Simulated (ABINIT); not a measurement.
**TlBr (Fm-3m): one start, several treatments of the self-energy**

How much does the gap of TlBr (Fm-3m) depend on the approximation to the self-energy?

Program: ABINIT 10.8.3. Level of theory: LDA and many-body steps on it, plane waves. Results are calculated unless marked as measured.

## (1) Set-up

The structure is cubic, space group Fm-3m (No. 225). Conventional cell: a = 6.684 Å, b = 6.684 Å, c = 6.684 Å, α = 90.00°, β = 90.00°, γ = 90.00°. Nearest to Tl lie 6 Br at 3.34 Å. Br has 6 Tl at 3.34 Å nearest. Farther neighbours and most contacts between anions are not listed.

Coordinates:

```cif
data_structure
_symmetry_space_group_name_H-M 'Fm-3m'
_symmetry_Int_Tables_number 225
_cell_length_a 6.6841
_cell_length_b 6.6841
_cell_length_c 6.6841
_cell_angle_alpha 90.000
_cell_angle_beta 90.000
_cell_angle_gamma 90.000
_cell_volume 298.62
loop_
_atom_site_label
_atom_site_type_symbol
_atom_site_symmetry_multiplicity
_atom_site_Wyckoff_symbol
_atom_site_fract_x
_atom_site_fract_y
_atom_site_fract_z
_atom_site_occupancy
Tl1 Tl 4 a 0.00000 0.00000 0.00000 1
Br1 Br 4 b 0.50000 0.00000 0.00000 1
```

The cell and positions are those that the Materials Project relaxed with its own functionals (PBE, PBE+U or r2SCAN), kept fixed. This is not the form that TlBr usually takes at ambient conditions. Spin-orbit coupling is left out unless a step names it.

## (2) Empty states on the mesh, 4×4×4 mesh, 123 bands

This step: ABINIT 10.8.3; DFT, LDA, plane waves, norm-conserving pseudopotentials.

The sums over transitions need many empty states on a uniform mesh; this step solves for them.

run.abi

```
acell 3*1.0 Angstrom
rprim 
  0.000000000000 3.342041763500 3.342041763500
  3.342041763500 -0.000000000000 3.342041763500
  3.342041763500 3.342041763500 0.000000000000
ntypat 2
znucl 81 35
natom 2
typat 1 2
xred 
  0.000000000000 0.000000000000 0.000000000000
  0.500000000000 0.500000000000 0.500000000000
pp_dirpath "pseudos"
pseudos "Tl.upf, Br.upf"
ecut 27
ngkpt 4 4 4
nshiftk 1
shiftk 0 0 0
kptopt 1
chksymbreak 0
iscf -2
irdden 1
istwfk *1
nband 123
nbdbuf 10
tolwfr 1e-09
nstep 60
prtvol 0
indata_prefix "in"
outdata_prefix "out"
tmpdata_prefix "tmp"
```

Launch:

```console
OMP_NUM_THREADS=1 mpirun -n 4 abinit run.abi > log
```

Numbers of over 12 decimals in the logs are rounded to 6 here.

The log of the run:

```text
.Version 10.8.3 of ABINIT. v10.8.2 released Aug 2026.

 Symmetries : space group Fm -3 m (#225); Bravais cF (face-center cubic)
[... echo of the input left out ...]
== DATASET  1 ==================================================================
-   mpi_nproc: 4, omp_nthreads: 1 (-1 if OMP is not activated)

--- !DatasetInfo
iteration_state: {dtset: 1, }
dimensions: {natom: 2, nkpt: 8, mband: 123, nsppol: 1, nspinor: 1, nspden: 1, mpw: 3389, }
cutoff_energies: {ecut:  27.0, pawecutdg:  -1.0, }
[...]
2.31537    2.35225    2.35225    2.35923    2.35923    2.35923    2.39216    2.42660
   2.42660    2.42660    2.44249    2.45114    2.45114    2.45114    2.46448    2.63453
   2.65768    2.65768    2.65772
 prteigrs : prtvol=0 or 1, do not print more k-points.

== END DATASET(S) ==============================================================
================================================================================

 -outvars: echo values of variables after computation  --------
            nband         123
             nkpt           8
          spgroup         225
 [... the other variables as echoed above ...]

 Calculation completed.
```

Elapsed: 33 s, on 4 MPI ranks of Arm Neoverse V1, shared host; peak memory 0.32 GiB.

Numbers from this step:

* gap: 1.960 eV
* k of the valence top: 0.5, 0, 0
* k of the conduction bottom: 0.5, 0, 0
* least direct gap: 1.960 eV
* k points computed: 8
* lowest point of the top converged band, above the valence top: 65.1443 eV

On this mesh the gap is 1.960 eV.

The density comes from a self-consistent run that is not shown.

## (3) Screening, 4×4×4 mesh, 113 bands, screening to 152.4 eV

The RPA dielectric matrix is built and inverted for each q.

This step: RPA screening on LDA, plane waves, norm-conserving pseudopotentials.

Changes to run.abi since step 2:

```diff
@@ -20,10 +20,11 @@
 chksymbreak 0
-iscf -2
-irdden 1
 istwfk *1
-nband 123
-nbdbuf 10
-tolwfr 1e-09
-nstep 60
-prtvol 0
+occopt 1
+irdwfk 1
+optdriver 3
+nband 113
+ecuteps 5.6
+inclvkb 2
+awtr 1
+symchi 1
 indata_prefix "in"
```

The log of the run:

```text
.Version 10.8.3 of ABINIT. v10.8.2 released Aug 2026.

 Symmetries : space group Fm -3 m (#225); Bravais cF (face-center cubic)
[... echo of the input left out ...]
== DATASET  1 ==================================================================
-   mpi_nproc: 4, omp_nthreads: 1 (-1 if OMP is not activated)

--- !DatasetInfo
iteration_state: {dtset: 1, }
dimensions: {natom: 2, nkpt: 8, mband: 113, nsppol: 1, nspinor: 1, nspden: 1, mpw: 3389, }
cutoff_energies: {ecut:  27.0, pawecutdg:  -1.0, }
electrons: {nelect:   2.00000000E+01, charge:   0.00000000E+00, occopt:   1.00000000E+00, tsmear:   1.00000000E-02, }

 SCREENING: Calculation of the susceptibility and dielectric matrices

 Based on a program developped by R.W. Godby, V. Olevano, G. Onida, and L. Reining.
 Incorporated in ABINIT by V. Olevano, G.-M. Rignanese, and M. Torrent.
.Using double precision arithmetic ; gwpc =  8

[... cell and pseudopotentials left out ...]
--------------------------------------------------------------------------------

 ==== K-mesh for the wavefunctions ====
 Number of points in the irreducible wedge :     8
[... list of points left out ...]
 Together with 48 symmetry operations and time-reversal symmetry
 yields    64 points in the full Brillouin Zone.

 ==== Q-mesh for the screening function ====
 Number of points in the irreducible wedge :     8
[... list of points left out ...]
 Together with 48 symmetry operations and time-reversal symmetry
 yields    64 points in the full Brillouin Zone.

 setmesh: FFT mesh size selected  =    32x   32x   32
          total number of points  =        32768

 vcoul_init : cutoff-mode = AUXILIARY_FUNCTION
 q-points for optical limit:   1
     1)      0.000010    0.000020    0.000030

- screening: taking advantage of time-reversal symmetry
- Maximum band index for partially occupied states nbvw = 10
- Remaining bands to be divided among processors   nbcw = 103
- Number of bands treated by each node ~25

 Number of electrons calculated from density =   20.0000; Expected =   20.0000
 average of density, n =  0.039698
 r_s =    1.8185
 omega_plasma =   19.2194 [eV]

 calculating chi0 at frequencies [eV] :
  1    0.000000E+00    0.000000E+00
  2    0.000000E+00    1.921939E+01

--------------------------------------------------------------------------------
  q-point number  1        q = ( 0.000000, 0.000000, 0.000000) [r.l.u.]
--------------------------------------------------------------------------------
[... chi0 elements left out ...]
 For q-point:  0.000010 0.000020 0.000030
  dielectric constant =   5.1719
  dielectric constant without local fields =   6.2765

  Average fulfillment of the sum rule on Im[epsilon] for q-point    1 :     91.87  [%]
[... wings left out ...]
  q-point number  2        q = ( 0.250000, 0.000000, 0.000000) [r.l.u.]
--------------------------------------------------------------------------------
[... chi0 elements left out ...]
  Average fulfillment of the sum rule on Im[epsilon] for q-point    2 :    118.76  [%]

 [... 6 further q-points ...]
```

Elapsed: 33 s, on 4 MPI ranks; peak memory 1 GiB.

This step gave:

```
ε∞ with local fields, on this mesh, along the program's q direction : 5.172
the same without local fields                                       : 6.277
plasma frequency                                                    : 19.22 eV
plane waves in the screening matrix                                 : 331
```

Local fields lower ε∞ by 18 %.

## (4) One-shot SEX

The self-energy is evaluated for the states that the input lists, and the levels follow from it, in one-shot runs by the linearised quasiparticle equation.

This step: one-shot SEX on LDA, plane waves, norm-conserving pseudopotentials.

Changes to run.abi since step 3:

```diff
@@ -23,8 +23,16 @@
 irdwfk 1
-optdriver 3
+optdriver 4
 nband 113
+gwcalctyp 6
+ecutsigx 27
+symsigma 1
+nkptgw 2
+kptgw 
+  0.5000000000 0.0000000000 0.0000000000
+  0.0000000000 0.0000000000 0.0000000000
+bdgw 
+  8 13
+  8 13
 ecuteps 5.6
-inclvkb 2
-awtr 1
-symchi 1
+irdscr 1
 indata_prefix "in"
```

The log of the run:

```text
.Version 10.8.3 of ABINIT. v10.8.2 released Aug 2026.

 Symmetries : space group Fm -3 m (#225); Bravais cF (face-center cubic)
[... echo of the input left out ...]
== DATASET  1 ==================================================================
-   mpi_nproc: 4, omp_nthreads: 1 (-1 if OMP is not activated)

--- !DatasetInfo
iteration_state: {dtset: 1, }
dimensions: {natom: 2, nkpt: 8, mband: 113, nsppol: 1, nspinor: 1, nspden: 1, mpw: 3389, }
cutoff_energies: {ecut:  27.0, pawecutdg:  -1.0, }
electrons: {nelect:   2.00000000E+01, charge:   0.00000000E+00, occopt:   1.00000000E+00, tsmear:   1.00000000E-02, }

 SIGMA: Calculation of the GW corrections

 Based on a program developped by R.W. Godby, V. Olevano, G. Onida, and L. Reining.
 Incorporated in ABINIT by V. Olevano, G.-M. Rignanese, and M. Torrent.
.Using double precision arithmetic ; gwpc =  8

[... cell and pseudopotentials left out ...]
--------------------------------------------------------------------------------

 ==== K-mesh for the wavefunctions ====
 Number of points in the irreducible wedge :     8
[... list of points left out ...]
 Together with 48 symmetry operations and time-reversal symmetry
 yields    64 points in the full Brillouin Zone.

 ==== Q-mesh for screening function ====
 Number of points in the irreducible wedge :     8
[... list of points left out ...]
 Together with 48 symmetry operations and time-reversal symmetry
 yields    64 points in the full Brillouin Zone.

 vcoul_init : cutoff-mode = AUXILIARY_FUNCTION
 q-points for optical limit:   1
     1)      0.000010    0.000020    0.000030
 setmesh: FFT mesh size selected  =    45x   45x   45
          total number of points  =        91125

 Number of electrons calculated from density =   20.0000; Expected =   20.0000
 average of density, n =  0.039698
 r_s =    1.8185
 omega_plasma =   19.2194 [eV]

 === KS Band Gaps ===
  >>>> For spin  1
   Minimum direct gap =   1.9599 [eV], located at k-point      :   0.5000  0.0000  0.0000
   Fundamental gap    =   1.9599 [eV], Top of valence bands at :   0.5000  0.0000  0.0000
                                       Bottom of conduction at :   0.5000  0.0000  0.0000
 SIGMA fundamental parameters:
 Screened Exchange
 number of plane-waves for SigmaX                 3383
 number of plane-waves for SigmaC and W            331
 number of plane-waves for wavefunctions          3383
 number of bands                                   113
 number of independent spin polarizations            1
 number of spinorial components                      1
 number of k-points in IBZ                           8
 number of q-points in IBZ                           8
 number of symmetry operations                      48
 number of k-points in BZ                           64
 number of q-points in BZ                           64
 number of frequencies for dSigma/dE                 1
 frequency step for dSigma/dE [eV]                0.00
 number of omega for Sigma on real axis              0
 max omega for Sigma on real axis  [eV]           0.00
 zcut for avoiding poles [eV]                     0.10

 EPSILON^-1 parameters (SCR file):
 dimension of the eps^-1 matrix on file            331
 dimension of the eps^-1 matrix used               331
 number of plane-waves for wavefunctions          3383
 number of bands                                   113
 number of q-points in IBZ                           8
 number of frequencies                               2
 number of real frequencies                          1
 number of imag frequencies                          1

 matrix elements of self-energy operator (all in [eV])

 Perturbative Calculation

--- !SelfEnergy_ee
iteration_state: {dtset: 1, }
kpoint     : [   0.500,    0.000,    0.000, ]
spin       : 1
KS_gap     :    1.960
QP_gap     :    1.698
Delta_QP_KS:   -0.261
data: !SigmaeeData |
     Band     E0 <VxcDFT>   SigX SigC(E0)      Z dSigC/dE  Sig(E)    E-E0       E
        8  -0.517 -12.650 -16.233   9.966   1.000   0.000  -6.268   6.382   5.865
        9  -0.517 -12.650 -16.233   9.966   1.000   0.000  -6.268   6.382   5.865
       10   0.887 -13.283 -15.695   8.816   1.000   0.000  -6.878   6.405   7.291
       11   2.847  -8.207  -4.925   2.861   1.000   0.000  -2.063   6.143   8.990
       12   4.904  -9.237  -5.683   3.305   1.000   0.000  -2.378   6.859  11.763
       13   4.904  -9.237  -5.683   3.305   1.000   0.000  -2.378   6.859  11.763

--- !SelfEnergy_ee
iteration_state: {dtset: 1, }
kpoint     : [   0.000,    0.000,    0.000, ]
spin       : 1
KS_gap     :    7.607
QP_gap     :    8.891
Delta_QP_KS:    1.284
data: !SigmaeeData |
     Band     E0 <VxcDFT>   SigX SigC(E0)      Z dSigC/dE  Sig(E)    E-E0       E
[...]
11   6.931 -10.130  -6.056   3.446   1.000   0.000  -2.610   7.520  14.451
       12   6.931 -10.130  -6.056   3.446   1.000   0.000  -2.610   7.520  14.451
       13   6.931 -10.130  -6.056   3.446   1.000   0.000  -2.610   7.520  14.451

== END DATASET(S) ==============================================================
================================================================================

 -outvars: echo values of variables after computation  --------
           etotal      0.0000000000E+00
            nband         113
             nkpt           8
          spgroup         225
 [... the other variables as echoed above ...]

 Calculation completed.
```

The job ended after 3.3 s (4 MPI ranks; peak memory 0.71 GiB; 13 s of CPU time).

Numbers from this step:

| Item | Value |
| --- | --- |
| quasiparticle gap on the points computed | 1.699 eV |
| starting gap on the mesh | 1.960 eV |
| k of the valence top | 0.5, 0, 0 |
| k of the conduction bottom | 0.5, 0, 0 |
| Z at the valence top | 1 |
| Z at the conduction bottom | 1 |
| least direct quasiparticle gap on the computed points | 1.699 eV |

The gap on the mesh goes from 1.96 eV to 1.70 eV, a correction of −0.26 eV.

(Part 1 of 2 ends here.)

[Paths, hosts, dates, memory and timing lines, banners, echoed tables and standing remarks are left out of the program output.]

[Logs are printed without paths, hosts, clocks, repeated set-up lines and the standing remarks that a program may print on its own settings, such as how far it seeks lower states.]

[Runs of the session that timed out or met a known fault of the program may be left out.]

[Hosts, paths, dates, database ids (printed as entryN), source tags and the programs' standing remarks are cut or masked in the printed files.]

[G0W0 gaps are taken among the corrected bands and points alone; a level outside them can change the order at an edge.]

[Where the unnamed code stands beside ABINIT at settings called matched, ABINIT's density can come from a denser mesh and the files from another edition; pairs whose starting gaps differed by over 0.03 eV were left out, so agreement reads better than it is.]
